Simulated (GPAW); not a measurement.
# How little is enough? Convergence of the optics of AlN

Aim: the k-mesh of the sum at mesh points that the static response and the spectrum of AlN need.

Program: GPAW 26.7.0. Level of theory: DFT, PBE, plane-wave PAW (GPAW data sets), scalar-relativistic, RPA, optical limit. Results are calculated unless marked as measured.

The database entry behind the starting cell differs from later determinations by our own check (inner coordinate u about 0.002 short), so it need not match the best structure at ambient conditions.

**1. Set-up**

It takes space group P6_3mc (No. 186, hexagonal). The conventional cell has a = 3.113 Å, b = 3.113 Å, c = 4.981 Å, α = 90.00°, β = 90.00°, γ = 120.00°. Nearest to Al lie 4 N at 1.89 Å. Nearest to N lie 4 Al at 1.89 Å. Farther neighbours and most contacts between anions are not listed.

**2. Ground state**

First the ground state: is it a metal or has it a gap?

Input file gs.py:

```python
from ase import Atoms
from ase.dft.bandgap import bandgap
from gpaw import GPAW, PW, FermiDirac

atoms = Atoms(['Al', 'Al', 'N', 'N'],
              cell=[[3.113000000011, 0.000000000000, 0.000000000000],
                    [-1.556500000006, 2.695937081990, 0.000000000000],
                    [0.000000000000, 0.000000000000, 4.981000000000]],
              scaled_positions=[[0.666666666667, 0.333333333333, 0.500000000000],
                                [0.333333333333, 0.666666666667, 0.000000000000],
                                [0.666666666667, 0.333333333333, 0.880000000000],
                                [0.333333333333, 0.666666666667, 0.380000000000]],
              pbc=[True, True, True])
atoms.calc = GPAW(mode=PW(550), xc='PBE', kpts={'size': (9, 9, 5), 'gamma': True},
                  occupations=FermiDirac(0.05), maxiter=150, txt='gs.txt')
print('energy (eV)', atoms.get_potential_energy())
print('Fermi level (eV)', atoms.calc.get_fermi_level())
print('valence electrons', atoms.calc.get_number_of_electrons())
print('gap (eV)', bandgap(atoms.calc, output=None)[0])
print('direct gap (eV)', bandgap(atoms.calc, direct=True, output=None)[0])
atoms.calc.write('gs.gpw')
```

The run is started by

```console
> OMP_NUM_THREADS=1 python gs.py
```

Numbers of over 12 decimals in the logs are rounded to 6 here.

The log of the run:

```text
__  _  _
 | _ |_)|_||  |
 |__||  | ||/\| - 26.7.0

Versions:
  Python: 3.12.14
  ASE:    3.29.0
  Numpy:  2.5.5
  Scipy:  1.18.1
  Libxc:  7.0.0

Input parameters:
  mode=PW(ecut=550.0),
  kpts=MonkhorstPack(size=(9, 9, 5), gamma=True),
  maxiter=150,
  occupations=Occupations(name='fermi-dirac', width=0.05, fixmagmom=False),
  xc=XC(name='PBE')

Diagonalizing LCAO Hamiltonian
Converting LCAO to pw mode

           N

[...]
|          1 |        -6.925 |     2.000 |
|          2 |         0.158 |     2.000 |
[...]
|         12 |        17.299 |     0.000 |
|         13 |        19.292 |     0.000 |

Gap: 4.173 eV
Transition (v -> c):
  (s=0, k=0, n=7, [0.00, 0.00, 0.00]) -> (s=0, k=0, n=8, [0.00, 0.00, 0.00])
No difference between direct/indirect transitions

--- standard output ---
energy (eV) -29.055478
Fermi level (eV) 7.089556
valence electrons 16.0
gap (eV) 4.172592
direct gap (eV) 4.172592
[key lines of the parts left out:]
Converged in 8 steps
Free energy:     -29.055478
dipole moment: (0.000002, -0.000003, -6.809700)  # |e|*Ang
```

Wall time 14 s (1 thread of Arm Neoverse V2, shared host); peak memory 0.16 GiB.

There is a gap, 4.17 eV on this mesh (points off the mesh can give less), so no carriers' term is needed.

**3. Bands for the response**

The response needs many more empty bands than the density does.

Input file nscf.py:

```python
from ase.dft.bandgap import bandgap
from gpaw import GPAW, FermiDirac

calc = GPAW('gs.gpw').fixed_density(kpts={'size': (12, 12, 7), 'gamma': True}, nbands=39, convergence={'bands': 33},
                                    occupations=FermiDirac(0.001), txt='nscf.txt')
print('gap (eV)', bandgap(calc, output=None)[0])
print('direct gap (eV)', bandgap(calc, direct=True, output=None)[0])
print('top band over the Fermi level (eV)', min(calc.get_eigenvalues(kpt=k)[32] for k in range(len(calc.get_ibz_k_points()))) - calc.get_fermi_level())
calc.write('full.gpw', mode='all')
```

The run is started by

```console
> OMP_NUM_THREADS=1 python nscf.py
```

The log of the run:

```text
Diagonalizing LCAO Hamiltonian
Converting LCAO to pw mode
convergence criteria:
- Maximum integral of absolute [eigenst]ate change: 4e-08 eV^2 / valence electron
maximum number of iterations: 150

SCF iterations
|iter     |      energy | eigst |  dens |
|iter:   1||             | +3.36 |       |
|iter:   2||             | +1.85 |       |
|iter:   3||             | +0.75 |       |
[...]
|iter:  11||             | -6.22 |       |
|iter:  12||             | -6.92 |       |
|iter:  13||             | -7.49c|       |
SCF steps: 13
  __  _  _
 | _ |_)|_||  |
 |__||  | ||/\| - 26.7.0

Versions:
  Python: 3.12.14
  ASE:    3.29.0
  Numpy:  2.5.5
  Scipy:  1.18.1
  Libxc:  7.0.0

Input parameters:
  mode=PW(ecut=550.0),
  convergence={'bands': 33},
  gpts=array([18, 18, 27]),
  kpts=MonkhorstPack(size=(12, 12, 7), gamma=True),
  maxiter=150,
  nbands=39,
  occupations=Occupations(name='fermi-dirac', width=0.001, fixmagmom=False),
  parallel={},
  xc=XC(name='PBE')

--- standard output ---
gap (eV) 4.172592
direct gap (eV) 4.172592
top band over the Fermi level (eV) 30.620178
```

Run time: 1.9 min. Hardware: 1 thread; peak memory 0.26 GiB.

**4. Dielectric function, RPA**

Local fields let the induced charge screen the field inside the cell, which as a rule lowers ε, most along directions where the density is uneven.

Input file df.py:

```python
from gpaw.response.df import DielectricFunction

df = DielectricFunction('full.gpw', frequencies={'type': 'nonlinear', 'domega0': 0.03, 'omega2': 8},
                        ecut=70,
                        eta=0.12,
                        nbands=33,
                        txt='df.txt')
for direction in ['x', 'z']:
    df.get_dielectric_function(xc='RPA', direction=direction, filename=f'df_{direction}.csv')
```

The run is started by

```console
> OMP_NUM_THREADS=1 python df.py
```

The log of the run:

```text
Using integrator: PointIntegrator
NonLinearFrequencyDescriptor(from 0.000 to 50.231 eV, 466 points)
Nonperiodic BCs:  [False False False]
Using integrator: PointIntegrator
NonLinearFrequencyDescriptor(from 0.000 to 50.231 eV, 466 points)
Nonperiodic BCs:  [False False False]

Calculating chi0 body with:
    Ground state adapter containing:
    Number of spins: 1
    Number of kpoints: 1008
    Number of irreducible kpoints: 112
    Number of completely occupied states: 8
    Number of partially occupied states: 8

    Linear response parametrization:
    q_c: [0.0, 0.0, 0.0]
[...]
Calculating chi0 optical extensions with:
    Ground state adapter containing:
    Number of spins: 1
    Number of kpoints: 1008
    Number of irreducible kpoints: 112
    Number of completely occupied states: 8
    Number of partially occupied states: 8

    Linear response parametrization:
    Number of frequency points: 466
    Planewave cutoff: 70.0
    Number of bands: 33
    Number of planewaves: 55
    Broadening (eta): 0.12
Integrating chi0 head and wings.

Symmetries of q_c:
    Direct symmetries (Uq -> q): 6
    Indirect symmetries (TUq -> q): 6
In total 12 allowed symmetries.

112 groups of equivalent kpoints. 88.888889% reduction.

Integral kind: spectral function wings
```

Elapsed: 12 s, on 1 thread; peak memory 0.27 GiB.

The Im ε has structure finer than the step of the table below, so its rows give means over 0.5 eV, whole bins alone (the curve runs from 0 to 14.0 eV). Peaks (eV: height): E ∥ x 7.97: 8.45, 8.58: 6.49; E ∥ z 6.71: 8.88, 8.77: 4.65, 9.68: 5.68, 11.87: 5.23.

Values under the direct gap are tails of Lorentzian lines. Im ε against photon energy; means over each step:

| photon energy (eV) | E ∥ x | E ∥ z |
| --- | --- | --- |
| 0.5 | 0.00539 | 0.00639 |
| 1.0 | 0.0111 | 0.0132 |
| 1.5 | 0.0175 | 0.0210 |
| 2.0 | 0.0252 | 0.0304 |
| 2.5 | 0.0351 | 0.0428 |
| 3.0 | 0.0489 | 0.0610 |
| 3.5 | 0.0718 | 0.0942 |
| 4.0 | 0.139 | 0.244 |
| 4.5 | 0.433 | 0.701 |
| 5.0 | 1.00 | 1.03 |
| 5.5 | 1.12 | 1.66 |
| 6.0 | 2.31 | 3.55 |
| 6.5 | 4.09 | 7.56 |
| 7.0 | 5.77 | 8.02 |
| 7.5 | 6.67 | 7.26 |
| 8.0 | 7.61 | 5.19 |
| 8.5 | 6.07 | 3.46 |
| 9.0 | 4.95 | 3.71 |
| 9.5 | 4.01 | 5.12 |
| 10.0 | 3.72 | 4.81 |
| 10.5 | 3.85 | 3.94 |
| 11.0 | 3.94 | 3.26 |
| 11.5 | 3.56 | 3.45 |
| 12.0 | 4.06 | 4.83 |
| 12.5 | 4.24 | 4.25 |
| 13.0 | 4.16 | 4.17 |
| 13.5 | 3.59 | 3.09 |

**5. K-mesh of the sum at mesh points**

A plain sum over mesh points converges slowly, because sharp features of the joint density of states are sampled at few places.

Edit df.py of step 4 so:

```diff
@@ -7,3 +7,3 @@
                         txt='df.txt')
-for direction in ['x', 'z']:
+for direction in ['x']:
     df.get_dielectric_function(xc='RPA', direction=direction, filename=f'df_{direction}.csv')
```

Each run of this series follows a band step on its own mesh, and only the first axis is run.

| k-mesh of the sum at mesh points | electronic dielectric constant ε∞ along x | against the last (%) | curve against the last (%) | time | memory (GiB) |
| --- | --- | --- | --- | --- | --- |
| 6×6×3 | 4.293 | +1.30 | 18.3 | 22 s | 0.26 |
| 6×6×4 | 4.294 | +1.32 | 16.1 | 33 s | 0.26 |
| 9×9×4 | 4.241 | +0.08 | 8.5 | 53 s | 0.26 |
| 9×9×5 | 4.24 | +0.06 | 10.8 | 58 s | 0.26 |
| 12×12×6 | 4.238 | +0.00 | 8.3 | 2 min | 0.27 |
| 12×12×7 | 4.238 | +0.00 | 7.6 | 2.1 min | 0.27 |
| 15×15×8 | 4.237 | +0.00 | 0.0 | 3.7 min | 0.28 |

The curve's departure is the area between Im ε of a run and of the last, over the area under the last, as far as both reach. Times are for 1 thread of Arm Neoverse V2, shared host, the bands' step included.

The Im ε has structure finer than the step of the table below, so its rows give means over 0.5 eV, whole bins alone (the curve runs from 0 to 14.0 eV). Peaks (eV: height): 6×6×3 6.02: 4.29, 7.55: 8.81, 8.03: 10.1, 8.52: 6.62, 9.96: 5.30, 13.17: 5.16, 13.77: 5.02; 9×9×5 7.44: 8.62, 8.27: 7.56, 9.02: 6.33, 10.24: 4.24, 12.75: 4.36; 15×15×8 7.79: 7.93.

The runs together. Table of Im ε by photon energy; means over each step:

| photon energy (eV) | 6×6×3 | 9×9×5 | 15×15×8 |
| --- | --- | --- | --- |
| 0.5 | 0.00574 | 0.00542 | 0.00539 |
| 1.0 | 0.0119 | 0.0112 | 0.0111 |
| 1.5 | 0.0189 | 0.0176 | 0.0175 |
| 2.0 | 0.0275 | 0.0254 | 0.0252 |
| 2.5 | 0.0391 | 0.0354 | 0.0350 |
| 3.0 | 0.0572 | 0.0496 | 0.0488 |
| 3.5 | 0.0962 | 0.0743 | 0.0714 |
| 4.0 | 0.368 | 0.174 | 0.132 |
| 4.5 | 0.967 | 0.410 | 0.460 |
| 5.0 | 0.313 | 0.974 | 0.877 |
| 5.5 | 1.19 | 1.34 | 1.31 |
| 6.0 | 3.17 | 2.06 | 2.28 |
| 6.5 | 3.86 | 4.25 | 4.06 |
| 7.0 | 5.30 | 5.29 | 5.57 |
| 7.5 | 7.82 | 7.45 | 7.06 |
| 8.0 | 7.92 | 7.03 | 7.18 |
| 8.5 | 5.52 | 5.72 | 6.27 |
| 9.0 | 4.16 | 5.66 | 4.94 |
| 9.5 | 3.39 | 3.74 | 4.11 |
| 10.0 | 4.77 | 3.96 | 3.65 |
| 10.5 | 3.48 | 3.72 | 3.87 |
| 11.0 | 4.08 | 3.87 | 3.91 |
| 11.5 | 3.75 | 3.59 | 3.59 |
| 12.0 | 3.67 | 4.11 | 4.05 |
| 12.5 | 4.20 | 4.24 | 4.24 |
| 13.0 | 4.43 | 4.04 | 4.12 |
| 13.5 | 4.21 | 3.61 | 3.72 |

From 9×9×4 on, the result stays within 1 % of the last run, at 24 % of its time. The curve still moves by 8 % between the last two runs.

**6. Outcome**

```json
{
  "k-mesh of the sum at mesh points": "9×9×4 (4.241, 53 s)"
}
```

In words: Settings that hold the static response within 1 %: k-mesh of the sum at mesh points: 9×9×4. The cheapest run is off by 1.3 %. The other settings weren't varied here. Convergence concerns the numerics only. Excitons and phonon-assisted transitions are missing; PBE gaps are as a rule too small, which pulls the onset down and ε∞ up. The sum runs over mesh points, so small or evenly spaced maxima can still be ripples of the mesh.

[Machine, clock and banner lines and Python warnings are left out of the logs.]

[Logs are printed without paths, hosts, clocks, repeated set-up lines and the standing remarks that a program may print on its own settings, such as how far it seeks lower states.]

[Hosts, paths, dates, database ids (printed as entryN), source tags and the programs' standing remarks are cut or masked in the printed files.]
